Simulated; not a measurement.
# Grids, density cutoff and precision for a charged defect: V_Ti in BaTiO3 (R3m), part 2 of 2

Question: how much does the real-space grids and precision change the (−3/−4) level of V_Ti in BaTiO3 (R3m), and what does each choice cost? Model: a cell of 40 host atoms with 1 Ti taken out.

Plane-wave PAW DFT; relaxations with PBEsol, then single points with PBEsol, on supercells at fixed charge in a uniform background.

So far: Starting point; Relaxing both charge states, PBEsol.

### 3. First setting: xc grid 1, density cutoff 4×

Exchange and correlation are summed on a grid, and the density has a cutoff of its own. Both cost time, so it pays to know whether the level notices them.

The input, qm4.x1r4auto/input.yaml:

```yaml
crystal:
  checkpoint: "../qm4.relax.run"
  host: checkpoint
total_charge: -4
basis:
  ecutwfc: 420
  xc_grid: 1
  ecutrho_ratio: 4
  precision: auto
hamiltonian:
  xc: pbesol
kpoints:
  mp_grid: { grid: [1, 1, 1], shift: [0.25, 0.25, 0.25] }
scf:
  occupations: { method: fixed }
  max_iter: 80
output:
  forces: true
  charged_corrections:
    epsilon: [6.16, 6.16, 5.72]
    static_epsilon: [68.32, 68.32, 35.2]
    defect_position: [0.255719, 0.255719, 0.255719]
  eigenvalues: true
checkpoint:
  write: "../qm4.x1r4auto.run"
  compress: false
  write_wavefunctions: false
  write_every: 100000
```

The run is started by

```bash
$ dft run input.yaml --threads 4 --pin off --max-ram 9420MiB --backend cpu --events-out ev --progress --plain --runs-dir out
```

Numbers of over 12 decimals in the logs are rounded to 6 here.

The program printed:

```text
[...]
crystal.checkpoint: the structure is that of <dir>, a `relax` run, at its step 6: its result, under pbesol at a charge of -4 e; 39 atoms read, 0 with a starting moment; no density is read with it (checkpoint.read); crystal.structure_sha256 for this input is
[...]
Crystal: 39 atoms, lattice volume = 507.736 Å³
Basis set: ecut = 420 eV, 9861 PW (Γ)
Bands: 195, of which v1, the nominal top of the filled ones, is band 156 counted from 1 (155 counted from 0)
Symmetry: 1 space group operations
[...]
k-points: 1
[...]
SCF iter   1: F=—  HF=-77694.242725 eV  |F-HF|=—  |Δ(HF+E_count)|=         —  Δρ=3.48e-2  dr2=7.80e0  ethr=1.77e-3  ⟨swp⟩=4.0  Hψ=730  notcnv=0  defer=36
[...]
SCF iter   3: F=—  HF=-77692.072011 eV  |F-HF|=—  |Δ(HF+E_count)|=   1.25e-1  Δρ=4.97e-3  dr2=2.55e-1  ethr=2.18e-4  ⟨swp⟩=3.0  Hψ=273  notcnv=0  defer=21
automatic band count: iteration 3 solves 180 bands in place of 195: the levels show a gap, and the empty bands left out lie too high to hold charge; the band table lists the bands solved (type scf.n_extra_bands for more)
SCF iter   4: F=—  HF=-77692.039313 eV  |F-HF|=—  |Δ(HF+E_count)|=   3.27e-2  Δρ=2.60e-3  dr2=4.03e-2  ethr=8.18e-5  ⟨swp⟩=2.0  Hψ=230  notcnv=0  defer=22
[...]
SCF iter  13: F=-77692.034755 eV  HF=-77692.034755 eV  |F-HF|=1.88e-8  |Δ(HF+E_count)|=   3.69e-8  Δρ=2.54e-6  dr2=3.64e-8  ethr=3.21e-11  ⟨swp⟩=4.0  Hψ=652  notcnv=0
SCF 1 converged in 13 iterations: F = -77692.034755 eV  dr2 = 3.64e-8
[...]
SCF converged after 13 iterations
Free energy (F): -77692.034755 eV
[...]
Internal energy: -77692.034755 eV  (E = F + TS)
E sigma→0 (E₀):  -77692.034755 eV
Fermi energy:    10.128017 eV
[...]
--- Forces (eV/Å), atoms counted from 1 ---
  atom   1  Ba     0.00064013     0.00017333     0.00045465
  atom   2  O      0.00297267    -0.00321949    -0.00211133
  atom   3  O      0.00324967     0.00106589    -0.00331695
  atom   4  O     -0.00534117    -0.00141817    -0.00129099
  [... 3 atoms left out ...]
  atom   8  O     -0.00317032     0.00895268    -0.00263157
  [... 3 atoms left out ...]
  atom  12  O      0.00678474    -0.00108189    -0.00112929
  [... 2 atoms left out ...]
  atom  15  Ba    -0.00453154    -0.00216948     0.00382325
  [... 8 atoms left out ...]
  atom  24  O     -0.00523292    -0.00456555    -0.00043629
  atom  25  Ba     0.00297965    -0.00014982     0.00210080
  [... 4 atoms left out ...]
  atom  30  Ba     0.00047450     0.00216875     0.00171833
  [... 4 atoms left out ...]
  atom  35  Ba     0.00039773     0.00109355    -0.00490214
  [... 4 atoms left out ...]
  max |Σ_I F_I| component: 2.25e-2 eV/Å
[...]
F Makov-Payne    = n/a  (the rows are of the electrons' constant alone; dft place-levels tells what screens the charge)
[...]
--- Band table (eV) ---
[...]
```

Elapsed: 10 s, on 4 threads of Arm Neoverse V1, shared host; peak memory 0.8 GiB.

Both charges and the host at this setting go to place-levels, which corrects for the image charge and aligns the potentials.

The input, levels.x1r4auto.yaml:

```yaml
host:
  run: host.x1r4auto.run
states: [qm4.x1r4auto.run, qm3_M1.x1r4auto.run]
geometry_from:
  qm4.x1r4auto.run: qm4.relax.run
  qm3_M1.x1r4auto.run: qm3_M1.relax.run
  host.x1r4auto.run: host.relax.run
```

The run is started by

```bash
$ dft place-levels levels.x1r4auto.yaml -- --threads 4 --pin off --max-ram 9420MiB
```

The program printed:

```text
(-3/-4) 0.316 eV above the valence edge, 2.033 eV under the conduction edge
  edges by pbesol, gap 2.349 eV; the host is sampled to repeats of 11.27 Å
  the defect's cells are sampled to repeats of 11.27 Å, like sampling
  charge -3: -77700.6874 eV with its correction of +1.489 eV, at epsilon [68.32, 68.32, 35.2], aligned at sites: -0.3549 eV, mean over 25 atomic sites at or beyond 3.99 Å from the host's site at [0.2559, 0.2559, 0.2559] by the defect at [0.2557, 0.2557, [...]
[...]
of states[1] (qm3_M1.x1r4auto.run): how wide its charge is, is not read beside other atoms or cores, and a band state would take no correction. [...]
  of states[0] (qm4.x1r4auto.run): how wide its charge is, is not read beside other atoms or cores, and a band state would take no correction. [...]
```

Elapsed: 0.15 s, on 4 threads.

At this setting the gap is 2.349 eV and (−3/−4) lies 0.316 eV above the valence top.

### 4. The other settings

In the defect's inputs only the studied keys change. One input of each further setting:

qm4.x2r4auto/input.yaml, as its differences from qm4.x1r4auto/input.yaml of step 3:

```diff
@@ -6,3 +6,3 @@
   ecutwfc: 420
-  xc_grid: 1
+  xc_grid: 2
   ecutrho_ratio: 4
@@ -24,3 +24,3 @@
 checkpoint:
-  write: "../qm4.x1r4auto.run"
+  write: "../qm4.x2r4auto.run"
   compress: false
```

qm4.x3r4auto/input.yaml, as its differences from qm4.x2r4auto/input.yaml of step 4:

```diff
@@ -6,3 +6,3 @@
   ecutwfc: 420
-  xc_grid: 2
+  xc_grid: 3
   ecutrho_ratio: 4
@@ -24,3 +24,3 @@
 checkpoint:
-  write: "../qm4.x2r4auto.run"
+  write: "../qm4.x3r4auto.run"
   compress: false
```

qm4.x2r6auto/input.yaml, as its differences from qm4.x3r4auto/input.yaml of step 4:

```diff
@@ -6,4 +6,4 @@
   ecutwfc: 420
-  xc_grid: 3
-  ecutrho_ratio: 4
+  xc_grid: 2
+  ecutrho_ratio: 6
   precision: auto
@@ -24,3 +24,3 @@
 checkpoint:
-  write: "../qm4.x3r4auto.run"
+  write: "../qm4.x2r6auto.run"
   compress: false
```

qm4.x2r9auto/input.yaml, as its differences from qm4.x2r6auto/input.yaml of step 4:

```diff
@@ -7,3 +7,3 @@
   xc_grid: 2
-  ecutrho_ratio: 6
+  ecutrho_ratio: 9
   precision: auto
@@ -24,3 +24,3 @@
 checkpoint:
-  write: "../qm4.x2r6auto.run"
+  write: "../qm4.x2r9auto.run"
   compress: false
```

qm4.x2r4f64/input.yaml, as its differences from qm4.x2r9auto/input.yaml of step 4:

```diff
@@ -7,4 +7,4 @@
   xc_grid: 2
-  ecutrho_ratio: 9
-  precision: auto
+  ecutrho_ratio: 4
+  precision: f64
 hamiltonian:
@@ -24,3 +24,3 @@
 checkpoint:
-  write: "../qm4.x2r9auto.run"
+  write: "../qm4.x2r4f64.run"
   compress: false
```

qm4.x1r3auto/input.yaml, as its differences from qm4.x2r4f64/input.yaml of step 4:

```diff
@@ -6,5 +6,5 @@
   ecutwfc: 420
-  xc_grid: 2
-  ecutrho_ratio: 4
-  precision: f64
+  xc_grid: 1
+  ecutrho_ratio: 3
+  precision: auto
 hamiltonian:
@@ -24,3 +24,3 @@
 checkpoint:
-  write: "../qm4.x2r4f64.run"
+  write: "../qm4.x1r3auto.run"
   compress: false
```

### 5. Result against cost

Times of the states on 4 threads of Arm Neoverse V1, shared host; the host is run again at each setting:

| real-space grids and precision | gap (eV) | (−3/−4) above the valence top (eV) | under the conduction bottom (eV) | level less that at xc grid 2, density cutoff 9× (meV) | time, both charge states | time, host and placing | peak memory of a state (GiB) |
| --- | --- | --- | --- | --- | --- | --- | --- |
| xc grid 1, density cutoff 4× | 2.349 | 0.316 | 2.033 | 0 | 32 s | 4.9 s | 1.2 |
| xc grid 2, density cutoff 4× | 2.350 | 0.316 | 2.033 | 0 | 33 s | 4.8 s | 1.3 |
| xc grid 3, density cutoff 4× | 2.350 | 0.316 | 2.033 | 0 | 35 s | 5 s | 1.4 |
| xc grid 2, density cutoff 6× | 2.350 | 0.315 | 2.034 | -1 | 35 s | 5 s | 1.5 |
| xc grid 2, density cutoff 9× | 2.350 | 0.316 | 2.034 | 0 | 39 s | 5 s | 1.7 |
| xc grid 2, density cutoff 4×, double precision | 2.350 | 0.316 | 2.033 | 0 | 58 s | 4.9 s | 1.1 |
| xc grid 1, density cutoff 3× | 2.350 | 0.316 | 2.034 | 0 | 33 s | 14 s | 1.2 |

### 6. What came out

* (minus 3/minus 4) level, xc grid 1, density cutoff 4×: 0.32 eV
* (minus 3/minus 4) level, xc grid 2, density cutoff 4×: 0.32 eV
* (minus 3/minus 4) level, xc grid 3, density cutoff 4×: 0.32 eV
* (minus 3/minus 4) level, xc grid 2, density cutoff 6×: 0.32 eV
* (minus 3/minus 4) level, xc grid 2, density cutoff 9×: 0.32 eV
* (minus 3/minus 4) level, xc grid 2, density cutoff 4×, double precision: 0.32 eV
* (minus 3/minus 4) level, xc grid 1, density cutoff 3×: 0.32 eV

In words: Over the settings in the table the level spans 0.001 eV; 6 of the 6 other distinct settings kept lie within 0.02 eV of the reference (xc grid 2, density cutoff 9×, 0.32 eV); times on a shared host scatter too much to rank them. Only the charges −4 and −3 were run, each from one start, so (−3/−4) need not be a change between stable states. The host ran in cells of different size at different settings, so its times don't compare. The program calls the alignment of potentials doubtful in this cell, and the corrections (1.50 and 1.93 eV for the two states) enter the level by their difference, 0.43 eV: its value is uncertain, though the differences between settings are less so. Limits: one k-point off the zone centre stands for the whole zone; the images are only 8.0 Å apart; PBEsol makes the gap too small and tends to spread out bound carriers; spin–orbit coupling, which can matter with heavy atoms, is left out.

[Logs are printed without paths, hosts, clocks, repeated set-up lines and the standing remarks that a program may print on its own settings, such as how far it seeks lower states.]

[Hosts, paths, dates, database ids (printed as entryN), source tags and the programs' standing remarks are cut or masked in the printed files.]

[Where a table of states has a column of steps, it counts the stored structures, which are thinned; the runs took as many ionic steps or more.]

[For some hosts the program warned that the k-mesh of the response run may be too coarse for force constants and the static dielectric constant; such warnings are not shown here.]
